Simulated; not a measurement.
In doubt: masses and optical values from hybrid runs of this build are listed as unsure (in some of the runs), which bears on the screening that GW takes from such a start.

CBrF3 (P2_1/c), computed twice by G0W0.

Symmetry: P2_1/c, No. 14, monoclinic system. The conventional cell has a = 7.962 Å, b = 5.853 Å, c = 8.146 Å, α = 90.00°, β = 111.72°, γ = 90.00°. Nearest to C lie 3 F at 1.34 Å and 1 Br at 1.95 Å. Br has 1 C at 1.95 Å nearest. Nearest to F lie 1 C at 1.34 Å. Nearest to F lie 1 C at 1.34 Å. Farther neighbours and most contacts between anions are not listed.

```cif
data_structure
_symmetry_space_group_name_H-M 'P 1'
_symmetry_Int_Tables_number 1
_cell_length_a 7.9616
_cell_length_b 5.8533
_cell_length_c 8.1460
_cell_angle_alpha 90.000
_cell_angle_beta 111.722
_cell_angle_gamma 90.000
_cell_volume 352.66
loop_
_atom_site_label
_atom_site_type_symbol
_atom_site_fract_x
_atom_site_fract_y
_atom_site_fract_z
_atom_site_occupancy
C1 C 0.80192 0.10878 0.68755 1
C2 C 0.19808 0.60878 0.81245 1
C3 C 0.19808 0.89122 0.31245 1
C4 C 0.80192 0.39122 0.18755 1
Br5 Br 0.64767 0.88682 0.74166 1
Br6 Br 0.35233 0.38682 0.75834 1
Br7 Br 0.35233 0.11318 0.25834 1
Br8 Br 0.64767 0.61318 0.24166 1
F9 F 0.96201 0.12173 0.82179 1
F10 F 0.03799 0.62173 0.67821 1
F11 F 0.03799 0.87827 0.17821 1
F12 F 0.96201 0.37827 0.32179 1
F13 F 0.72420 0.31561 0.66134 1
F14 F 0.27580 0.81561 0.83866 1
F15 F 0.27580 0.68439 0.33866 1
F16 F 0.72420 0.18439 0.16134 1
F17 F 0.82987 0.04781 0.54138 1
F18 F 0.17013 0.54781 0.95862 1
F19 F 0.17013 0.95219 0.45862 1
F20 F 0.82987 0.45219 0.04138 1
```

Geometry: measured cell, ions relaxed with PBE. The runs that relaxed it are not among those shown.

The first (start PBE, 2×2×2 mesh, 1052 empty bands, screening to 120 eV, PAW set soft_1 files; 1 × NVIDIA H100 80GB HBM3 (shared by 6 runs) with 2 threads of AMD EPYC 7R13 (Zen 3), shared host) gave, on its mesh: starting gap 4.92 eV, G0W0 gap 9.03 eV, RPA ε∞ (mean) 2.08, 82 s.

Question: The second changes start from PBE to HSE06. What does it give?

It gave: starting gap 6.46 eV, G0W0 gap 9.65 eV, RPA ε∞ (mean) 1.91, 3.5 min. The G0W0 gap moves by +0.62 eV, +1.55 eV from the start and −0.93 eV from the correction. Σc changes by −0.39 eV at the valence top and +0.30 eV at the conduction bottom, and Σx − Vxc between them by −1.62 eV.

Limits: not at the basis limit; no spin-orbit coupling; coarse k mesh.

[Paths, hosts, dates, memory and timing lines, banners, echoed tables and standing remarks are left out of the program output.]

[Logs are printed without paths, hosts, clocks, repeated set-up lines and the standing remarks that a program may print on its own settings, such as how far it seeks lower states.]

[Runs of the session that timed out or met a known fault of the program may be left out.]

[Cells called generated may have been cut or substituted from an entry of the Crystallography Open Database or the Materials Project.]

[Hosts, paths, dates, database ids (printed as entryN), source tags and the programs' standing remarks are cut or masked in the printed files.]
